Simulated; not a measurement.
# AlN (P6_3mc): Al_i (6-fold void), q = +3

Aim: the structure, spin and electronic states of Al_i (6-fold void) in AlN (P6_3mc) with charge +3. The model is a cell of 72 host atoms with 1 Al put in.

Method: plane-wave PAW DFT, r2SCAN; relaxation and single points of a defect supercell at fixed charge in a uniform background.

## 1. Set-up

The cell holds 73 atoms: 37 Al and 36 N. Cell: a = 9.320 Å, b = 9.320 Å, c = 9.956 Å, α = 90.0°, β = 90.0°, γ = 120.0°. It derives from AlN (space group P6_3mc). Nearest the centre at fractional (0.768, 0.717, 0.095): Al73 at 0.00 Å, N71 at 1.82 Å, Al65 at 1.82 Å, Al62 at 1.82 Å, N60 at 1.82 Å, Al70 at 1.82 Å, N68 at 1.82 Å, N39 at 2.78 Å. The cell carries charge +3.

As a file:

```xyz
73
Lattice="9.3196 0.0000 0.0000 -4.6598 8.0710 0.0000 0.0000 0.0000 9.9565" Properties=species:S:1:pos:R:3 pbc="T T T"
Al    1.5533    0.8968    2.4852
Al    0.0000    1.7936    4.9743
N     1.5533    0.8968    4.3848
N     0.0000    1.7936    1.8957
Al    1.5533    0.8968    7.4634
Al    0.0000    1.7936    9.9525
N     1.5533    0.8968    9.3631
N     0.0000    1.7936    6.8739
Al    0.0000    3.5871    2.4852
Al   -1.5533    4.4839    4.9743
N     0.0000    3.5871    4.3848
N    -1.5533    4.4839    1.8957
Al    0.0000    3.5871    7.4634
Al   -1.5533    4.4839    9.9525
N     0.0000    3.5871    9.3631
N    -1.5533    4.4839    6.8739
Al   -1.5533    6.2774    2.4852
Al   -3.1065    7.1742    4.9743
N    -1.5533    6.2774    4.3848
N    -3.1065    7.1742    1.8957
Al   -1.5533    6.2774    7.4634
Al   -3.1065    7.1742    9.9525
N    -1.5533    6.2774    9.3631
N    -3.1065    7.1742    6.8739
Al    4.6598    0.8968    2.4852
Al    3.1065    1.7936    4.9743
N     4.6598    0.8968    4.3848
N     3.1065    1.7936    1.8957
Al    4.6598    0.8968    7.4634
Al    3.1065    1.7936    9.9525
N     4.6598    0.8968    9.3631
N     3.1065    1.7936    6.8739
Al    3.1065    3.5871    2.4852
Al    1.5533    4.4839    4.9743
N     3.1065    3.5871    4.3848
N     1.5533    4.4839    1.8957
Al    3.1065    3.5871    7.4634
Al    1.5533    4.4839    9.9525
N     3.1065    3.5871    9.3631
N     1.5533    4.4839    6.8739
Al    1.5533    6.2774    2.4852
Al    0.0000    7.1742    4.9743
N     1.5533    6.2774    4.3848
N     0.0000    7.1742    1.8957
Al    1.5533    6.2774    7.4634
Al    0.0000    7.1742    9.9525
N     1.5533    6.2774    9.3631
N     0.0000    7.1742    6.8739
Al    7.7663    0.8968    2.4852
Al    6.2130    1.7936    4.9743
N     7.7663    0.8968    4.3848
N     6.2130    1.7936    1.8957
Al    7.7663    0.8968    7.4634
Al    6.2130    1.7936    9.9525
N     7.7663    0.8968    9.3631
N     6.2130    1.7936    6.8739
Al    6.2130    3.5871    2.4852
Al    4.6598    4.4839    4.9743
N     6.2130    3.5871    4.3848
N     4.6598    4.4839    1.8957
Al    6.2130    3.5871    7.4634
Al    4.6598    4.4839    9.9525
N     6.2130    3.5871    9.3631
N     4.6598    4.4839    6.8739
Al    4.6598    6.2774    2.4852
Al    3.1065    7.1742    4.9743
N     4.6598    6.2774    4.3848
N     3.1065    7.1742    1.8957
Al    4.6598    6.2774    7.4634
Al    3.1065    7.1742    9.9525
N     4.6598    6.2774    9.3631
N     3.1065    7.1742    6.8739
Al    3.8169    5.7908    0.9459
```

Known beforehand: the electronic dielectric constant, (4.49, 4.49, 4.72), and the static one, (8.15, 8.15, 9.65), computed on the host (DFPT, PBEsol, on the r2SCAN cell), and a cell off the functional's own equilibrium shifts the ionic part.

The cell's shortest repeat is 9.3 Å.

## 2. Geometry, r2SCAN

Random displacements of about 0.05 Å break the site symmetry at the start, so that the relaxation can reach a distorted minimum if there is one. Forces are taken at one point at (¼, ¼, ¼). The cell holds 3 electrons fewer than the neutral one, with a uniform background that keeps it neutral on the whole.

Input file qp3.relax/input.yaml:

```yaml
crystal:
  lattice:
    - [3.10652185, 3.0e-08, 0.0]
    - [-1.55326095, 2.69032682, 0.0]
    - [0.0, 0.0, 4.97823886]
  atoms:
    - { symbol: Al, position: [0.66666667, 0.33333333, 0.49920333] }
    - { symbol: Al, position: [0.33333333, 0.66666667, 0.99920333] }
    - { symbol: "N", position: [0.66666667, 0.33333333, 0.88079667] }
    - { symbol: "N", position: [0.33333333, 0.66666667, 0.38079667] }
  supercell: [3, 3, 2]
  defects:
    - { interstitial: { symbol: Al, position: [0.768304, 0.717485, 0.095] } }
total_charge: 3
basis:
  ecutwfc: 500
  xc_grid: 2
hamiltonian:
  xc: r2scan
  pseudopotentials: { kind: paw, paw: { folder: soft_1 } }
kpoints:
  mp_grid: { grid: [1, 1, 1], shift: [0.25, 0.25, 0.25] }
scf:
  occupations: { method: fixed }
  max_iter: 80
output:
  forces: true
  charged_corrections: { epsilon: [4.49, 4.49, 4.72], static_epsilon: [8.15, 8.15, 9.65] }
relax:
  f_tol: 0.02
  max_steps: 80
  random_displacement: { amplitude: 0.05, seed: 9111 }
checkpoint:
  write: "../qp3.relax.run"
  compress: false
  write_wavefunctions: true
  write_every: 100000
```

Command:

```
dft run input.yaml --threads 4 --pin off --max-ram 7536MiB --backend cpu --events-out ev --progress --plain --runs-dir out
```

Numbers of over 12 decimals in the logs are rounded to 6 here.

What it wrote:

```text
[... repeated set-up lines and file paths are left out, and long positions are rounded to six places ...]
Engine: dft, aarch64-unknown-linux-gnu
Pseudopotentials: kind: paw
Pseudopotential: Al, paw, valence charge 3, recommended cutoff 500 eV (meta_gga), soft_1/Al.paw
Pseudopotential: N, paw, valence charge 5, recommended cutoff 500 eV (meta_gga), soft_1/N.paw
Functional definition: r2SCAN
  parameter k0 = 0.174
  parameter k1 = 0.065
  parameter a1 = 4.9479
  exchange = r2scan_x(k0 = k0, k1 = k1, a1 = a1)
  correlation = r2scan_c
Crystal: 73 atoms, lattice volume = 748.907 Å³
Basis set: ecut = 500 eV, 18913 PW (Γ), exchange–correlation on 144×144×150 points (8 copies of the dense FFT grid, shifted against one another)
Bands: 217, of which v1, the nominal top of the filled ones, is band 144 counted from 1 (143 counted from 0)
Symmetry: 1 space group operations
k-points: 1
Non-local potential: Al, projectors of the file, l = 0: 2, l = 1: 2, l = 2: 1
Non-local potential: N, projectors of the file, l = 0: 2, l = 1: 2, l = 2: 1
PAW form: soft (Blöchl's): semilocal exchange-correlation on the pseudo side does not see the compensation charge
PAW frozen core: Al, regenerated for the run's functional (the file was generated under x = pbe(κ = 0.804, μ = 0.219515), c = pbe(β = 0.066725))
PAW frozen core: N, regenerated for the run's functional (the file was generated under x = pbe(κ = 0.804, μ = 0.219515), c = pbe(β = 0.066725))
PAW one-centre angular grid: Al, 302 points (default); XC on 160 Gauss nodes
PAW one-centre angular grid: N, 302 points (default); XC on 160 Gauss nodes
Initial density: superposition of atomic densities (chi_scale 0.1, normalization cell, long waves kept (reshape's long-wave potential 0.16 eV rms))
Initial wavefunctions: pseudopotential atomic-orbital guess
Functional: x = r2scan, c = r2scan; τ floored in thin density (d = 2e-4 eV/Å³)
SCF iter   1: F=—  HF=-34020.206017 eV  |F-HF|=—  |Δ(HF+E_count)|=         —  Δρ=1.44e-1  dr2=1.93e2  dr2_τ=2.06e1  ethr=3.10e-3  ⟨swp⟩=5.0  Hψ=746  notcnv=0  defer=71
preconditioner: auto → Resta (q_TF=auto, 2.327 Å⁻¹)  ε∞=3.3  [insulator: Δε(μ)=3.343 eV  Ē_g=15.260 eV  n_scr=156 (ndim 8)  ℏωp=23.0 eV  f_vac=0.000  ε∞_Penn≈3.3]
SCF iter   2: F=—  HF=-33971.154643 eV  |F-HF|=—  |Δ(HF+E_count)|=    4.91e1  Δρ=4.84e-2  dr2=1.22e1  dr2_τ=4.49e0  ethr=3.10e-3  ⟨swp⟩=4.0  Hψ=486  notcnv=0  defer=71
SCF iter   3: F=—  HF=-33974.898150 eV  |F-HF|=—  |Δ(HF+E_count)|=    3.74e0  Δρ=2.52e-2  dr2=3.22e0  dr2_τ=1.67e-1  ethr=3.10e-3  ⟨swp⟩=3.0  Hψ=371  notcnv=0  defer=71
SCF iter   4: F=—  HF=-33975.197581 eV  |F-HF|=—  |Δ(HF+E_count)|=   2.99e-1  Δρ=3.88e-3  dr2=1.15e-1  dr2_τ=1.66e-2  ethr=1.12e-3  ⟨swp⟩=3.0  Hψ=294  notcnv=0  defer=71
SCF iter   5: F=—  HF=-33975.182353 eV  |F-HF|=—  |Δ(HF+E_count)|=   1.52e-2  Δρ=1.36e-3  dr2=1.25e-2  dr2_τ=2.21e-3  ethr=3.99e-5  ⟨swp⟩=3.0  Hψ=370  notcnv=0  defer=71
SCF iter   6: F=—  HF=-33975.181451 eV  |F-HF|=—  |Δ(HF+E_count)|=   9.02e-4  Δρ=3.17e-4  dr2=6.78e-4  dr2_τ=6.79e-5  ethr=4.33e-6  ⟨swp⟩=2.0  Hψ=294  notcnv=0  defer=71
SCF iter   7: F=—  HF=-33975.181192 eV  |F-HF|=—  |Δ(HF+E_count)|=   2.59e-4  Δρ=1.18e-4  dr2=1.06e-4  dr2_τ=1.39e-5  ethr=2.35e-7  ⟨swp⟩=2.0  Hψ=289  notcnv=0  defer=71
SCF iter   8: F=-33975.181182 eV  HF=-33975.181184 eV  |F-HF|=2.71e-6  |Δ(HF+E_count)|=   7.45e-6  Δρ=3.24e-5  dr2=7.03e-6  dr2_τ=1.16e-6  ethr=3.47e-9  ⟨swp⟩=2.0  Hψ=654  notcnv=0
SCF 1 converged in 8 iterations: F = -33975.181182 eV  dr2 = 7.03e-6
  greatest PAW one-centre occupation: 0.815 electrons in one spin orbital (limit 2), on the N atom at site 70 (counted from 0), in its partial waves of l = 0
relax step   1: F+E_penalty+E_count = -33975.18118170 eV  Δ(F+E_penalty+E_count) = +0.000e0 eV  max|allowed force component| = 1.521e1 eV/Å  Δτ_max = 0.0000 Å  (8 SCF iters, dr2 threshold 1.00e-5 eV, accepted)
[... the SCF cycles and remarks between the steps are left out from here to the last step ...]
relax step   2: F+E_penalty+E_count = -33985.47221328 eV  Δ(F+E_penalty+E_count) = -1.029e1 eV  max|allowed force component| = 6.490e0 eV/Å  Δτ_max = 0.1980 Å  (6 SCF iters, dr2 threshold 1.00e-4 eV, accepted)
relax step   3: F+E_penalty+E_count = -33989.45978314 eV  Δ(F+E_penalty+E_count) = -3.988e0 eV  max|allowed force component| = 2.757e0 eV/Å  Δτ_max = 0.1981 Å  (6 SCF iters, dr2 threshold 1.00e-4 eV, accepted)
relax step   4: F+E_penalty+E_count = -33990.24644610 eV  Δ(F+E_penalty+E_count) = -7.867e-1 eV  max|allowed force component| = 1.869e0 eV/Å  Δτ_max = 0.2000 Å  (5 SCF iters, dr2 threshold 1.00e-4 eV, accepted)
relax step   5: F+E_penalty+E_count = -33990.66803639 eV  Δ(F+E_penalty+E_count) = -4.216e-1 eV  max|allowed force component| = 5.817e-1 eV/Å  Δτ_max = 0.2000 Å  (5 SCF iters, dr2 threshold 1.00e-4 eV, accepted)
relax step   6: F+E_penalty+E_count = -33990.72030478 eV  Δ(F+E_penalty+E_count) = -5.227e-2 eV  max|allowed force component| = 3.107e-2 eV/Å  Δτ_max = 0.1035 Å  (5 SCF iters, dr2 threshold 3.28e-5 eV, accepted)
relax step   7: F+E_penalty+E_count = -33990.72030747 eV  Δ(F+E_penalty+E_count) = -2.689e-6 eV  max|allowed force component| = 3.131e-2 eV/Å  Δτ_max = 0.0000 Å  (4 SCF iters, accepted)
relax step   8: F+E_penalty+E_count = -33990.71978158 eV  Δ(F+E_penalty+E_count) = +5.259e-4 eV  max|allowed force component| = 4.015e-2 eV/Å  Δτ_max = 0.0076 Å  (6 SCF iters, rejected (line search))
SCF iter   1: F=—  HF=-33990.721782 eV  |F-HF|=—  |Δ(HF+E_count)|=         —  Δρ=3.52e-4  dr2=1.18e-3  dr2_τ=4.10e-3  ethr=3.71e-6  ⟨swp⟩=4.0  Hψ=419  notcnv=0  defer=71
SCF iter   2: F=—  HF=-33990.721422 eV  |F-HF|=—  |Δ(HF+E_count)|=   3.60e-4  Δρ=2.06e-4  dr2=3.81e-4  dr2_τ=4.28e-6  ethr=4.09e-7  ⟨swp⟩=1.0  Hψ=225  notcnv=0  defer=71
SCF iter   3: F=—  HF=-33990.721322 eV  |F-HF|=—  |Δ(HF+E_count)|=   1.00e-4  Δρ=4.02e-5  dr2=7.49e-6  dr2_τ=1.04e-6  ethr=1.32e-7  ⟨swp⟩=3.0  Hψ=280  notcnv=0  defer=67
SCF iter   4: F=—  HF=-33990.720807 eV  |F-HF|=—  |Δ(HF+E_count)|=   5.16e-4  Δρ=1.52e-5  dr2=1.33e-6  dr2_τ=2.08e-7  ethr=2.60e-9  ⟨swp⟩=2.0  Hψ=294  notcnv=0  defer=67
SCF iter   5: F=—  HF=-33990.720807 eV  |F-HF|=—  |Δ(HF+E_count)|=   3.58e-7  Δρ=4.06e-6  dr2=1.47e-7  dr2_τ=1.71e-8  ethr=4.61e-10  ⟨swp⟩=2.0  Hψ=294  notcnv=0  defer=67
SCF iter   6: F=-33990.720807 eV  HF=-33990.720807 eV  |F-HF|=4.95e-10  |Δ(HF+E_count)|=   1.48e-8  Δρ=7.54e-7  dr2=4.05e-9  dr2_τ=4.08e-10  ethr=3.47e-11  ⟨swp⟩=3.0  Hψ=509  notcnv=0
SCF 9 converged in 6 iterations: F = -33990.720807 eV  dr2 = 4.05e-9
relax step   9: F+E_penalty+E_count = -33990.72080688 eV  Δ(F+E_penalty+E_count) = -4.994e-4 eV  max|allowed force component| = 1.089e-2 eV/Å  Δτ_max = 0.0032 Å  (6 SCF iters, accepted)
NSCF: frozen V_eff on 1 k-points
the band table was solved once a step of the walk had ended and its energy, with any forces and stress, was formed, with the checks that follow a solve (1197 applications of the Hamiltonian). They found nothing against the state; [...]
iter 1 solved again at ethr=1.44e-12 eV; its pass at ethr=3.10e-3 eV (dr2=4.16e-9 eV) is discarded
SCF iter   1: F=—  HF=-33990.720807 eV  |F-HF|=—  |Δ(HF+E_count)|=         —  Δρ=7.54e-7  dr2=4.05e-9  dr2_τ=4.06e-10  ethr=1.44e-12  ⟨swp⟩=2.0  Hψ=748  notcnv=0
SCF iter   2: F=-33990.720807 eV  HF=-33990.720807 eV  |F-HF|=8.66e-10  |Δ(HF+E_count)|=  8.08e-10  Δρ=3.82e-7  dr2=9.88e-10  dr2_τ=6.44e-11  ethr=1.41e-12  ⟨swp⟩=2.0  Hψ=365  notcnv=0
SCF 10 converged in 2 iterations: F = -33990.720807 eV  dr2 = 9.88e-10
NSCF: frozen V_eff on 1 k-points
the band table was solved once a step of the walk had ended and its energy, with any forces and stress, was formed, with the checks that follow a solve (772 applications of the Hamiltonian). They found nothing against the state; [...]
SCF converged after 2 iterations
Free energy (F): -33990.720807 eV
Harris-Foulkes:  -33990.720807 eV  (|F-HF|=8.66e-10)
Internal energy: -33990.720807 eV  (E = F + TS)
E sigma→0 (E₀):  -33990.720807 eV
Fermi energy:    6.912546 eV
--- Per-component energies (eV) ---
  E_band       = 446.784101
  E_kinetic    = 5674.335897
  E_local      = -7562.637447  (includes V_loc(G=0)·N_el)
  E_nonlocal   = 1574.413170
  E_hartree    = 2832.437543
  E_xc         = -3479.564883
  E_vxc        = -4244.369610  (∫ρ·V_xc dr)
  E_paw        = -22251.526339  (= ΣΔE_a)
  E_vpaw       = -886.026192  (= ΣTr[D̂ρ^β])
  E_aug_tail   = 0.000256  (compensation charges beyond the density's cutoff)
  E_vtau       = 226.193014  (kinetic-family band-sum trace: ∫τ·v_τ [+ j·A + Jᵃ·Aᵃ] dr)
  E_ewald      = -10774.890672
  E_core_change = -3.288332  (= ΣΔE_core)
  E_smearing   = -0.000000  (= −TS)
  E_closure    = -0.000000  (closes the sum)
  E_deformation_potential = 52.722188  (in the stress; not in F)
  Σ components = -33990.720807   (vs F -33990.720807, Δ=0.00e0)
--- Forces (eV/Å), atoms counted from 1 ---
  atom   1  Al    -0.00184564    -0.00232576     0.00073134
  atom   2  Al     0.00443317    -0.00543709     0.00224675
  [... 30 atoms left out ...]
  atom  33  Al     0.00374429    -0.00548294    -0.00497758
  [... 5 atoms left out ...]
  atom  39  N     -0.00299601     0.00186165     0.00405741
  [... 7 atoms left out ...]
  atom  47  N     -0.00006639    -0.00329524     0.00412494
  [... 12 atoms left out ...]
  atom  60  N     -0.00359681     0.00030636     0.00068371
  [... 1 atom left out ...]
  atom  62  Al    -0.00697726    -0.00106556     0.00704345
  [... 2 atoms left out ...]
  atom  65  Al    -0.00602084    -0.00347571     0.00221504
  [... 2 atoms left out ...]
  atom  68  N     -0.00095854    -0.00435121    -0.00223333
  [... 1 atom left out ...]
  atom  70  Al    -0.00208496     0.00025749     0.00318254
  atom  71  N     -0.00008036     0.00255397     0.00302560
  [... 1 atom left out ...]
  atom  73  Al     0.00204162     0.00266819     0.00339664
  max |Σ_I F_I| component: 6.49e-2 eV/Å
--- Charged-cell corrections in eV (Makov–Payne, q = +3.000 e, ε = [8.150, 8.150, 9.650]) ---
  F (periodic)     = -33990.720807  (uncorrected; the corrections below are reported, never added to it)
  E_corr1          = +2.364997  (monopole, q²α_M/2ε̄L, of the cell on which ε is isotropic)
  F Makov-Payne    = -33988.355809  (F + E_corr1; no measured alignment; for a localised charge, not one spread in a band: unchecked)
  no potential alignment in this run, which stands beside a crystal: run the host's input off dft write-host-input, and read the two finished runs by dft place-levels (neither reads a slab, a wire or a sheet, whose cell leaves a vacuum)
--- Band table (eV) ---
  k-point 0: bands = ["-9.2001", "-8.4796", "-8.2839", "-8.2356", [... 209 left out ...] "17.9856", "18.0328", "18.0819", "18.1942"]
--- Relaxed structure (9 steps of the walk, 8 accepted, 0 SCFs on fresh bases) ---
  F+E_penalty+E_count = -33990.72080688 eV   max|allowed force component| = 1.089e-2 eV/Å
  atoms:
    - { symbol: Al, position: [0.224327, 0.110990, 0.251971] }
    - { symbol: Al, position: [0.113252, 0.222040, 0.496691] }
    [... 30 atoms left out ...]
    - { symbol: Al, position: [0.549481, 0.429531, 0.262721] }
    [... 5 atoms left out ...]
    - { symbol: N, position: [0.561714, 0.454329, 0.946491] }
    [... 7 atoms left out ...]
    - { symbol: N, position: [0.561433, 0.773869, 0.946245] }
    [... 12 atoms left out ...]
    - { symbol: N, position: [0.773743, 0.561578, 0.183885] }
    [... 1 atom left out ...]
    - { symbol: Al, position: [0.791241, 0.544103, 0.976899] }
    [... 2 atoms left out ...]
    - { symbol: Al, position: [0.905833, 0.785840, 0.262695] }
    [... 2 atoms left out ...]
    - { symbol: N, position: [0.773613, 0.877130, 0.183885] }
    [... 1 atom left out ...]
    - { symbol: Al, position: [0.791159, 0.912905, 0.977426] }
    - { symbol: N, position: [0.880967, 0.773572, 0.946480] }
    [... 1 atom left out ...]
    - { symbol: Al, position: [0.668648, 0.666647, 0.099642] }
```

Elapsed: 3.4 min, on 4 threads of Arm Neoverse N1, shared host; peak memory 1.6 GiB; 13 min of CPU time.

The steps of the relaxation:

```tsv
step	energy less that of the first step (eV)	largest force component (eV/Å)
1	0.0000	15.2123
2	-10.2910	6.4897
3	-14.2786	2.7574
4	-15.0653	1.8693
5	-15.4869	0.5817
6	-15.5391	0.0311
7	-15.5391	0.0313
8	-15.5386	0.0401
9	-15.5396	0.0109
```

Relaxation step 8 was tried and not accepted.

The atoms that moved most (Å, from the sites as typed, ahead of the random displacement, the mean shift of all atoms taken out):

```tsv
atom	dx	dy	dz	length
Al73	-0.696	-0.407	0.046	0.808
Al62	0.175	-0.090	-0.226	0.300
Al70	0.009	0.197	-0.221	0.296
Al38	-0.157	-0.089	-0.220	0.285
Al65	0.117	0.068	0.130	0.187
Al33	0.009	-0.117	0.130	0.176
Al41	-0.093	0.065	0.128	0.171
N55	0.009	0.110	-0.063	0.127
```

The largest force component ends at 0.0109 eV/Å, within the tolerance of 0.02 eV/Å. The energy fell by 15.54 eV, counted from the randomly displaced start.

Neighbours of Al73 at the end:

```tsv
atom	distance (Å)
N60	1.892
N36	1.894
N68	1.895
N39	2.294
N71	2.294
N47	2.308
Al62	2.326
Al38	2.330
Al70	2.330
```

(Continued in part 2 of 2.)

[Logs are printed without paths, hosts, clocks, repeated set-up lines and the standing remarks that a program may print on its own settings, such as how far it seeks lower states.]

[Hosts, paths, dates, database ids (printed as entryN), source tags and the programs' standing remarks are cut or masked in the printed files.]

[A defect's name tells the site on which it was built; relaxed atoms can leave that site.]

[For some hosts the program warned that the k-mesh of the response run may be too coarse for force constants and the static dielectric constant; such warnings are not shown here.]
